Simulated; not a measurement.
# The gap of SiO2 (Stishovite): a ladder of methods and an error budget

Wanted: the gap of SiO2 (Stishovite) by functionals, hybrids and G0W0, carried to the basis limit, with what remains uncertain.

Calculated with an electronic-structure code; density functionals, hybrids, G0W0, plane waves, PAW.

## (1) The starting structure

The structure is tetragonal, space group P4_2/mnm (No. 136). The conventional cell has a = 4.177 Å, b = 4.177 Å, c = 2.665 Å, α = 90.00°, β = 90.00°, γ = 90.00°. Si has 6 O at 1.76 to 1.81 Å nearest. Nearest to O lie 3 Si at 1.76 to 1.81 Å. Farther neighbours and most contacts between anions are not listed.

Structure file:

```cif
data_structure
_symmetry_space_group_name_H-M 'P 1'
_symmetry_Int_Tables_number 1
_cell_length_a 4.1773
_cell_length_b 4.1773
_cell_length_c 2.6652
_cell_angle_alpha 90.000
_cell_angle_beta 90.000
_cell_angle_gamma 90.000
_cell_volume 46.51
loop_
_atom_site_label
_atom_site_type_symbol
_atom_site_fract_x
_atom_site_fract_y
_atom_site_fract_z
_atom_site_occupancy
Si1 Si 0.00000 0.00000 0.00000 1
Si2 Si 0.50000 0.50000 0.50000 1
O3 O 0.30590 0.30590 0.00000 1
O4 O 0.19410 0.80590 0.50000 1
O5 O 0.69410 0.69410 0.00000 1
O6 O 0.80590 0.19410 0.50000 1
```

The cell and positions come from the Crystallography Open Database and are kept as given unless a step says otherwise. The default PAW set here is soft_2. Its files were made with PBE.

## (2) PBE bands

Levels along a band path, at the cheap level, show where the edges lie and whether the meshes to come will hold them.

This step: DFT, PBE, plane waves, PAW.

input.yaml

```yaml
crystal:
  lattice:
    - [4.1773, 0.0, 0.0]
    - [0.0, 4.1773, 0.0]
    - [0.0, 0.0, 2.6652]
  atoms:
    - { symbol: Si, position: [0.0, 0.0, 0.0] }
    - { symbol: Si, position: [0.5, 0.5, 0.5] }
    - { symbol: O, position: [0.3059, 0.3059, 0.0] }
    - { symbol: O, position: [0.1941, 0.8059, 0.5] }
    - { symbol: O, position: [0.6941, 0.6941, 0.0] }
    - { symbol: O, position: [0.8059, 0.1941, 0.5] }
kpoints:
  mp_grid: { grid: [6, 6, 8] }
  band_path:
    path:
      - [[0.0, 0.0, 0.0], [0.0, 0.5, 0.0], [0.5, 0.5, 0.0], [0.0, 0.0, 0.0], [0.0, 0.0, 0.5], [0.0, 0.5, 0.5], [0.5, 0.5, 0.5], [0.0, 0.0, 0.5]]
      - [[0.0, 0.5, 0.0], [0.0, 0.5, 0.5]]
      - [[0.5, 0.5, 0.0], [0.5, 0.5, 0.5]]
    npoints: 10
hamiltonian:
  xc: pbe
scf:
  occupations: { method: fermi_dirac, width: 0.02 }
  n_extra_bands: 6
output:
  eigenvalues: true
  write_density: true
  write_potential: true
  elf: true
  volumetric_format: npy
```

Run with:

```sh
$ dft run input.yaml --threads 3 --pin off --max-ram 92160MiB --backend cuda --events-out ev --progress --plain --runs-dir out --devices 1 --max-vram 13GiB
```

Numbers of over 12 decimals in the logs are rounded to 6 here.

The program printed:

```text
scf.n_extra_bands = 6 over 16 filled bands (N_el = 32.0): the run solves 22 bands
GPUs: using 1 of 1 available (devices: 1).
Engine: dft, x86_64-unknown-linux-gnu
Pseudopotentials: kind: paw
Pseudopotential: Si, paw, valence charge 4, recommended cutoff 420 eV (normal), Si.paw
Pseudopotential: O, paw, valence charge 6, recommended cutoff 420 eV (normal), O.paw
Functional definition: PBE
  parameter kappa = 0.804
  parameter beta = 0.066725
  exchange = pbe_x(kappa = kappa, mu = beta*pi^2/3)
  correlation = pbe_c(beta = beta)
device memory: the entry about to start is reckoned to put 1.5 GiB on a device that reports 58.8 GiB free (of which the cap on the GPU budget leaves the run 13.0 GiB)
GPU FFT provider: cuFFT
GPU libraries: cuBLAS 13.8.2, cuFFT 12.4.0, cuSOLVER 12.3.4
Crystal: 6 atoms, lattice volume = 46.507 Å³
Basis set: ecut = 420 eV, 913 PW (Γ)
Bands: 22, of which v1, the nominal top of the filled ones, is band 16 counted from 1 (15 counted from 0)
Symmetry: 16 space group operations
Space group: P42/mnm (ITA 136), of the structure as read, at distance tolerance 3.6e-5 Å
k-points: 50 of 288
Non-local potential: Si, projectors of the file, l = 0: 2, l = 1: 2, l = 2: 2
Non-local potential: O, projectors of the file, l = 0: 2, l = 1: 2, l = 2: 1
PAW form: soft (Blöchl's): semilocal exchange-correlation on the pseudo side does not see the compensation charge
PAW one-centre angular grid: Si, 110 points (default); XC on 64 Gauss nodes
PAW one-centre angular grid: O, 110 points (default); XC on 64 Gauss nodes
Initial density: superposition of atomic densities (neutral atoms: chi_scale 0, normalization atom), corrected by the library's trained network
Initial wavefunctions: pseudopotential atomic-orbital guess
GPU buffer pool allocated for 16200 grid points (all kernels)
GPU transforms: local potential and band sums: pruned to the plane-wave sphere, on 27×27×18
Functional: x = pbe(κ = 0.804, μ = 0.219515), c = pbe(β = 0.066725)
SCF iter   1: F=—  HF=-3546.959923 eV  |F-HF|=—  |Δ(HF+E_count)|=         —  Δρ=3.23e-3  dr2=1.80e-3  ethr=1.77e-3  ⟨swp⟩=6.5  Hψ=6179  notcnv=0
preconditioner: auto → none  [insulator: Δε(μ)=5.641 eV  Ē_g=18.847 eV  σ=0.020 eV  W_gap=1.00  n_scr=10 (ndim 8)  ℏωp=30.8 eV  f_vac=0.000  D(μ)=0.00/eV (n_scr^D=0)  ε∞_Penn≈3.7]
SCF iter   2: F=—  HF=-3546.960468 eV  |F-HF|=—  |Δ(HF+E_count)|=   5.45e-4  Δρ=1.50e-3  dr2=3.13e-4  ethr=5.61e-6  ⟨swp⟩=2.0  Hψ=2453  notcnv=0  defer=97
SCF iter   3: F=—  HF=-3546.960577 eV  |F-HF|=—  |Δ(HF+E_count)|=   1.09e-4  Δρ=6.50e-4  dr2=5.19e-5  ethr=9.77e-7  ⟨swp⟩=2.1  Hψ=1609  notcnv=0  defer=97
SCF iter   4: F=—  HF=-3546.960718 eV  |F-HF|=—  |Δ(HF+E_count)|=   1.41e-4  Δρ=7.36e-5  dr2=1.10e-6  ethr=1.62e-7  ⟨swp⟩=2.0  Hψ=1776  notcnv=0  defer=97
iter 5 did not close the SCF: its close was put off for the readings that it lacked (scf_convergence_deferred on its scf_iter line)
SCF iter   5: F=-3546.960719 eV  HF=-3546.960719 eV  |F-HF|=8.81e-9  |Δ(HF+E_count)|=   7.49e-7  Δρ=1.61e-5  dr2=5.84e-8  ethr=3.44e-9  ⟨swp⟩=2.0  Hψ=1717  notcnv=0  defer=97
SCF iter   6: F=-3546.960719 eV  HF=-3546.960719 eV  |F-HF|=6.66e-10  |Δ(HF+E_count)|=   1.32e-8  Δρ=2.02e-6  dr2=5.92e-10  ethr=1.83e-10  ⟨swp⟩=4.8  Hψ=3888  notcnv=0
SCF 1 converged in 6 iterations: F = -3546.960719 eV  dr2 = 5.92e-10
[...]
device memory: the entry about to start is reckoned to put 1.6 GiB on a device that reports 58.9 GiB free (of which the cap on the GPU budget leaves the run 13.0 GiB)
NSCF: frozen V_eff on 93 k-points, pencils in batches of 32, up to order 100
SCF converged after 6 iterations
Free energy (F): -3546.960719 eV
Harris-Foulkes:  -3546.960719 eV  (|F-HF|=6.66e-10)
Internal energy: -3546.960719 eV  (E = F + TS)
E sigma→0 (E₀):  -3546.960719 eV
Fermi energy:    13.432939 eV
--- Per-component energies (eV) ---
  E_band       = 67.130309
  E_kinetic    = 816.392840
  E_local      = -1217.959066  (includes V_loc(G=0)·N_el)
  E_nonlocal   = 236.754653
  E_hartree    = 432.620214
  E_xc         = -412.521499
  E_vxc        = -480.384581  (∫ρ·V_xc dr)
  E_paw        = -1662.067444  (= ΣΔE_a)
  E_vpaw       = -152.924575  (= ΣTr[D̂ρ^β])
  E_aug_tail   = 0.010137  (compensation charges beyond the density's cutoff)
  E_ewald      = -1740.190554
  E_smearing   = -0.000000  (= −TS)
  E_closure    = -0.000000  (closes the sum)
  Σ components = -3546.960719   (vs F -3546.960719, Δ=0.00e0)
--- Band table (eV; the first three rows and the last of 50) ---
  k-point 0: bands = [... 12 lower, 8.1105, 9.7313, 9.7313, 10.6140, 16.2518, 17.3546, 19.1611, 19.1611, ... 2 higher]
  k-point 1: bands = [... 12 lower, 7.3913, 9.5790, 9.5790, 10.4247, 16.9779, 18.4473, 20.0509, 20.0509, ... 2 higher]
  k-point 2: bands = [... 12 lower, 6.2115, 9.0993, 9.0993, 9.8224, 18.1333, 20.5074, 20.8544, 21.9269, ... 2 higher]
  k-point 49: bands = [... 12 lower, 8.8526, 8.8526, 9.0544, 9.0544, 17.8306, 17.8306, 21.6731, 21.6731, ... 2 higher]
```

The job ended after 9.5 s (1 × NVIDIA H100 80GB HBM3 (shared by 6 runs) with 3 threads of AMD EPYC 7R13 (Zen 3), shared host; peak memory 0.88 GiB).

In the SCF lines HF is the Harris–Foulkes energy and dr2 the Hartree energy of the density residual, in eV; the loop may stop once dr2 is under the threshold and the program's other checks hold. Hψ counts applications of the Hamiltonian.

This step gave:

```
filled bands         : 16
gap                  : 5.638 eV
valence top at       : Γ
conduction bottom at : Γ
least direct gap     : 5.638 eV
```

The gap is direct, at Γ.

The electronic bands at the labelled points (eV, zero at the top of the highest nominally filled band):

```csv
point,band 13,band 14,band 15,band 16,band 17,band 18,band 19,band 20
Γ,-2.50,-0.88,-0.88,0.00,5.64,6.74,8.55,8.55
halfway,-2.47,-2.08,-0.99,-0.46,6.52,7.26,8.72,8.76
X,-2.68,-2.68,-1.07,-1.07,7.77,7.77,9.13,9.13
halfway,-2.92,-2.92,-1.48,-1.48,7.57,7.57,9.61,9.61
M,-2.68,-2.68,-2.28,-2.28,7.46,7.46,10.11,10.11
halfway,-2.56,-2.50,-1.45,-0.81,6.81,7.69,8.73,9.50
Γ,-2.50,-0.88,-0.88,0.00,5.64,6.74,8.55,8.55
halfway,-4.40,-1.51,-1.51,-0.79,7.52,9.89,10.24,11.31
Z,-3.08,-3.08,-2.68,-2.68,9.14,9.14,12.68,12.68
halfway,-2.80,-2.80,-2.26,-2.26,9.03,9.03,10.87,10.87
R,-2.28,-2.28,-1.76,-1.76,8.82,8.82,9.91,9.91
halfway,-2.25,-2.25,-1.63,-1.63,7.75,7.75,10.76,10.76
A,-1.76,-1.76,-1.56,-1.56,7.22,7.22,11.06,11.06
halfway,-2.57,-2.47,-2.33,-1.84,8.06,8.57,10.63,11.80
Z,-3.08,-3.08,-2.68,-2.68,9.14,9.14,12.68,12.68
jump to X,-2.68,-2.68,-1.07,-1.07,7.77,7.77,9.13,9.13
halfway,-2.87,-2.87,-1.44,-1.44,9.10,9.10,10.59,10.59
R,-2.28,-2.28,-1.76,-1.76,8.82,8.82,9.91,9.91
jump to M,-2.68,-2.68,-2.28,-2.28,7.46,7.46,10.11,10.11
halfway,-1.94,-1.94,-1.71,-1.71,8.17,8.17,11.56,11.56
A,-1.76,-1.76,-1.56,-1.56,7.22,7.22,11.06,11.06
```

Electrostatic potential energy in the ab plane at fractional z = 0.000, with atoms of Si and O within 0.2 Å of it. With pseudopotentials it is smooth inside the atoms' cores, unlike the true potential.

Values in eV, 14 rows by 14 columns, each cell a mean:
```
-46 -42 -18   2  11  14  16  16  15  13   8  -1 -29 -44
-35 -26  -6   6  12  14  15  15  13   6   3   2 -13 -29
 -4   0   6  10  13  14  14  13  -7 -23 -26 -14   2  -1
  8   9  11  12  14  14  13   7 -22 -38 -40 -26   3   8
 14  14  14  14  13  12  11   5 -23 -38 -38 -23   6  13
 15  15  15  14  12  11  10   8  -9 -23 -22  -7  13  15
 16  16  15  13   9   8   8   8   8   5   7  13  15  16
 16  15  12  -2 -13 -10   5   8  10  11  13  14  15  16
 14  14  -2 -25 -38 -33 -10   8  11  12  14  14  14  14
 11  11  -8 -31 -46 -38 -13   9  12  13  14  13  12  11
  0   3  -4 -22 -31 -25  -2  13  14  14  12  10   6   2
-22 -15  -1  -3  -8  -2  12  15  15  14  11   6  -6 -18
-46 -39 -15   3  11  14  15  16  15  14   9   0 -26 -42
-47 -46 -22   0  11  14  16  16  15  14   8  -4 -35 -46
```
Columns run along a (4.2 Å; values clipped at the 3rd and 97th percentile), rows up along b (4.2 Å). Atoms in or near the plane, at fractional coordinates: Si at (0.00, 0.00), O at (0.31, 0.31), O at (0.69, 0.69).

Valence density in the ab plane at fractional z = 0.000, with atoms of Si and O within 0.2 Å of it. It is the smooth field of the valence electrons, not physical close to the nuclei.

Ten even steps from '0' (0.1 e/Å³) to '9' (7.4 e/Å³), each cell a mean:
```
00000000000000
00000000011100
00000000255310
00000001488510
00000001478510
00000000244200
00000000011000
00013210000000
00258620000000
00269830000000
00146510000000
00112200000000
00000000000000
00000000000000
```
Columns run along a (4.2 Å), rows up along b (4.2 Å). Atoms in or near the plane, at fractional coordinates: Si at (0.00, 0.00), O at (0.31, 0.31), O at (0.69, 0.69).

## (3) LDA

Another semilocal functional, at almost no cost, to see the spread among them.

This step: DFT, LDA, plane waves, PAW.

input.yaml, the sections that differ from step 2:

```yaml
kpoints:
  mp_grid: { grid: [6, 6, 8] }
  band_path:
    path:
      - [0.0, 0.0, 0.0]
      - [0.0, 0.5, 0.0]
      - [0.5, 0.5, 0.0]
      - [0.0, 0.0, 0.5]
      - [0.0, 0.5, 0.5]
      - [0.5, 0.5, 0.5]
    npoints: 1
hamiltonian:
  xc: lda
scf:
  occupations: { method: fixed }
  n_extra_bands: 6
# crystal, output: as in step 2
```

The program printed:

```text
[...]
GPUs: using 1 of 1 available (devices: 1).
[...]
GPU FFT provider: cuFFT
GPU libraries: cuBLAS 13.8.2, cuFFT 12.4.0, cuSOLVER 12.3.4
Crystal: 6 atoms, lattice volume = 46.507 Å³
Basis set: ecut = 420 eV, 913 PW (Γ)
Bands: 22, of which v1, the nominal top of the filled ones, is band 16 counted from 1 (15 counted from 0)
Symmetry: 16 space group operations
[...]
k-points: 50 of 288
[...]
--- Band table (eV; the first three rows and the last of 50) ---
  k-point 0: bands = [... 12 lower, 7.7691, 9.4098, 9.4098, 10.3096, 15.9247, 16.7815, 18.6665, 18.6665, ... 2 higher]
  k-point 1: bands = [... 12 lower, 7.0650, 9.2560, 9.2560, 10.1155, 16.6288, 17.8865, 19.5533, 19.5533, ... 2 higher]
  k-point 2: bands = [... 12 lower, 5.8985, 8.7705, 8.7705, 9.4964, 17.7074, 19.9731, 20.2443, 21.4139, ... 2 higher]
  k-point 49: bands = [... 12 lower, 8.5162, 8.5162, 8.7353, 8.7353, 17.3631, 17.3631, 21.0829, 21.0829, ... 2 higher]
[key lines of the parts left out:]
SCF converged after 6 iterations
Free energy (F): -3445.417167 eV
Fermi energy:    10.309630 eV
```

Wall time 4.8 s (1 × NVIDIA H100 80GB HBM3 (shared by 6 runs) with 3 threads); peak memory 0.85 GiB; 2.9 s of CPU time.

This step gave:

```yaml
gap: 5.615 eV
valence_top_at: Γ
conduction_bottom_at: Γ
least_direct_gap: 5.615 eV
```

The gap stands −0.02 eV against PBE.

## (4) PBEsol

This step: DFT, PBEsol, plane waves, PAW.

input.yaml: that of step 3 with these lines changed.

```diff
@@ -24,3 +24,3 @@
 hamiltonian:
-  xc: lda
+  xc: pbesol
 scf:
@@ -30,5 +30 @@
   eigenvalues: true
-  write_density: true
-  write_potential: true
-  elf: true
-  volumetric_format: npy
```

The program printed:

```text
[...]
GPUs: using 1 of 1 available (devices: 1).
[...]
GPU FFT provider: cuFFT
GPU libraries: cuBLAS 13.8.2, cuFFT 12.4.0, cuSOLVER 12.3.4
Crystal: 6 atoms, lattice volume = 46.507 Å³
Basis set: ecut = 420 eV, 913 PW (Γ)
Bands: 22, of which v1, the nominal top of the filled ones, is band 16 counted from 1 (15 counted from 0)
Symmetry: 16 space group operations
[...]
k-points: 50 of 288
[...]
--- Band table (eV; the first three rows and the last of 50) ---
  k-point 0: bands = [... 12 lower, 8.0118, 9.6398, 9.6398, 10.5311, 16.1169, 17.0860, 18.9118, 18.9118, ... 2 higher]
  k-point 1: bands = [... 12 lower, 7.2921, 9.4855, 9.4855, 10.3377, 16.8470, 18.1979, 19.8094, 19.8094, ... 2 higher]
  k-point 2: bands = [... 12 lower, 6.1070, 8.9985, 8.9985, 9.7216, 17.9942, 20.3113, 20.5398, 21.6954, ... 2 higher]
  k-point 49: bands = [... 12 lower, 8.7463, 8.7463, 8.9547, 8.9547, 17.6466, 17.6466, 21.3835, 21.3835, ... 2 higher]
[key lines of the parts left out:]
SCF converged after 6 iterations
Free energy (F): -3492.811917 eV
Fermi energy:    10.531131 eV
```

Elapsed: 12 s, on 1 × NVIDIA H100 80GB HBM3 (shared by 6 runs) with 3 threads; peak memory 0.89 GiB; 2.9 s of CPU time.

Numbers from this step:

```yaml
gap: 5.586 eV
valence_top_at: Γ
conduction_bottom_at: Γ
least_direct_gap: 5.586 eV
```

The gap stands −0.05 eV against PBE.

## (5) r2SCAN

The meta-GGA depends on the orbitals through the kinetic-energy density, which usually opens the gap somewhat.

This step: DFT, r2SCAN, plane waves, PAW.

input.yaml: that of step 4 with these lines changed.

```diff
@@ -24,3 +24,3 @@
 hamiltonian:
-  xc: pbesol
+  xc: r2scan
 scf:
```

The program printed:

```text
[...]
GPUs: using 1 of 1 available (devices: 1).
[...]
GPU FFT provider: cuFFT
GPU libraries: cuBLAS 13.8.2, cuFFT 12.4.0, cuSOLVER 12.3.4
Crystal: 6 atoms, lattice volume = 46.507 Å³
Basis set: ecut = 500 eV, 1169 PW (Γ), exchange–correlation on 128×128×80 points (64 copies of the dense FFT grid, shifted against one another)
[...]
--- Band table (eV; the first three rows and the last of 50) ---
  k-point 0: bands = [... 12 lower, 7.7046, 9.3192, 9.3192, 10.2039, 16.8015, 17.8901, 19.7430, 19.7430, ... 2 higher]
  k-point 1: bands = [... 12 lower, 6.9806, 9.1616, 9.1616, 10.0082, 17.5442, 19.0130, 20.6649, 20.6649, ... 2 higher]
  k-point 2: bands = [... 12 lower, 5.7582, 8.6704, 8.6704, 9.3920, 18.7558, 21.1889, 21.4377, 22.6350, ... 2 higher]
  k-point 49: bands = [... 12 lower, 8.4232, 8.4232, 8.5880, 8.5880, 18.4414, 18.4414, 22.2805, 22.2805, ... 2 higher]
[key lines of the parts left out:]
SCF converged after 6 iterations
Free energy (F): -3559.335839 eV
Fermi energy:    10.203876 eV
```

Elapsed: 8.9 s, on 1 × NVIDIA H100 80GB HBM3 (shared by 6 runs) with 3 threads; peak memory 0.89 GiB.

This step gave:

```
gap                  : 6.598 eV
valence top at       : Γ
conduction bottom at : Γ
least direct gap     : 6.598 eV
```

The gap stands +0.96 eV against PBE.

## (6) HSE06

HSE06 mixes in a quarter of exact exchange at short range. Exchange couples all pairs of k points, which makes a full band path dear, so levels are read on the mesh and at chosen points.

This step: DFT, HSE06, plane waves, PAW.

input.yaml: that of step 5 with these lines changed.

```diff
@@ -13,3 +13,3 @@
 kpoints:
-  mp_grid: { grid: [6, 6, 8] }
+  mp_grid: { grid: [4, 4, 6] }
   band_path:
@@ -24,3 +24,3 @@
 hamiltonian:
-  xc: r2scan
+  xc: hse06
 scf:
```

The program printed:

```text
[...]
GPUs: using 1 of 1 available (devices: 1).
[...]
davidson cushion auto → on  (no smearing: the cushion is to keep the highest requested band from converging to the state above it; pin scf.eigensolver.cushion to override)
[...]
GPU FFT provider: cuFFT
GPU libraries: cuBLAS 13.8.2, cuFFT 12.4.0, cuSOLVER 12.3.4
Crystal: 6 atoms, lattice volume = 46.507 Å³
Basis set: ecut = 420 eV, 913 PW (Γ)
[...]
Fermi energy:    9.231274 eV
[...]
--- Band table (eV; the first three rows and the last of 24) ---
  k-point 0: bands = [... 12 lower, 6.8206, 8.3999, 8.3999, 9.2313, 16.9798, 17.9808, 19.8742, 19.8742, ... 2 higher]
  k-point 1: bands = [... 12 lower, 5.6366, 8.0982, 8.0982, 8.8652, 18.1917, 19.9181, 21.4573, 21.4573, ... 2 higher]
  k-point 2: bands = [... 12 lower, 4.2345, 7.1945, 7.1945, 7.7123, 19.4696, 22.0742, 22.2375, 23.9965, ... 2 higher]
  k-point 23: bands = [... 12 lower, 7.4241, 7.4241, 7.5585, 7.5585, 18.5911, 18.5911, 22.4503, 22.4503, ... 2 higher]
[key lines of the parts left out:]
Free energy (F): -3547.836089 eV
```

It took 12 s on 1 × NVIDIA H100 80GB HBM3 (shared by 6 runs) with 3 threads; peak memory 1.3 GiB; 13 s of CPU time.

This step gave:

```
gap                  : 7.749 eV
valence top at       : Γ
conduction bottom at : Γ
least direct gap     : 7.749 eV
```

The gap stands +2.11 eV against PBE.

## (7) PBE0

PBE0 keeps its quarter of exact exchange at all distances, which suits crystals with ε∞ near 4 best.

This step: DFT, PBE0, plane waves, PAW.

input.yaml: that of step 6 with these lines changed.

```diff
@@ -24,3 +24,3 @@
 hamiltonian:
-  xc: hse06
+  xc: pbe0
 scf:
```

The program printed:

```text
[...]
GPUs: using 1 of 1 available (devices: 1).
[...]
GPU FFT provider: cuFFT
GPU libraries: cuBLAS 13.8.2, cuFFT 12.4.0, cuSOLVER 12.3.4
Crystal: 6 atoms, lattice volume = 46.507 Å³
Basis set: ecut = 420 eV, 913 PW (Γ)
Bands: 22, of which v1, the nominal top of the filled ones, is band 16 counted from 1 (15 counted from 0)
Symmetry: 16 space group operations
[...]
k-points: 24 of 96
[...]
Fermi energy:    8.828893 eV
[...]
--- Band table (eV; the first three rows and the last of 24) ---
  k-point 0: bands = [... 12 lower, 6.4220, 8.0011, 8.0011, 8.8289, 17.3484, 18.3585, 20.2551, 20.2551, ... 2 higher]
  k-point 1: bands = [... 12 lower, 5.2314, 7.6974, 7.6974, 8.4603, 18.5718, 20.3049, 21.8453, 21.8453, ... 2 higher]
  k-point 2: bands = [... 12 lower, 3.8075, 6.7891, 6.7891, 7.3010, 19.8548, 22.4699, 22.6124, 24.3924, ... 2 higher]
  k-point 23: bands = [... 12 lower, 7.0195, 7.0195, 7.1547, 7.1547, 18.9730, 18.9730, 22.8245, 22.8245, ... 2 higher]
[key lines of the parts left out:]
Free energy (F): -3548.547978 eV
```

Elapsed: 16 s, on 1 × NVIDIA H100 80GB HBM3 (shared by 6 runs) with 3 threads; peak memory 1.3 GiB; 12 s of CPU time.

This step gave:

```yaml
gap: 8.520 eV
valence_top_at: Γ
conduction_bottom_at: Γ
least_direct_gap: 8.520 eV
```

The gap stands +2.88 eV against PBE.

[end of part 1 of 3]

[Paths, hosts, dates, memory and timing lines, banners, echoed tables and standing remarks are left out of the program output.]

[Logs are printed without paths, hosts, clocks, repeated set-up lines and the standing remarks that a program may print on its own settings, such as how far it seeks lower states.]

[Runs of the session that timed out or met a known fault of the program may be left out.]

[Cells called generated may have been cut or substituted from an entry of the Crystallography Open Database or the Materials Project.]

[Hosts, paths, dates, database ids (printed as entryN), source tags and the programs' standing remarks are cut or masked in the printed files.]
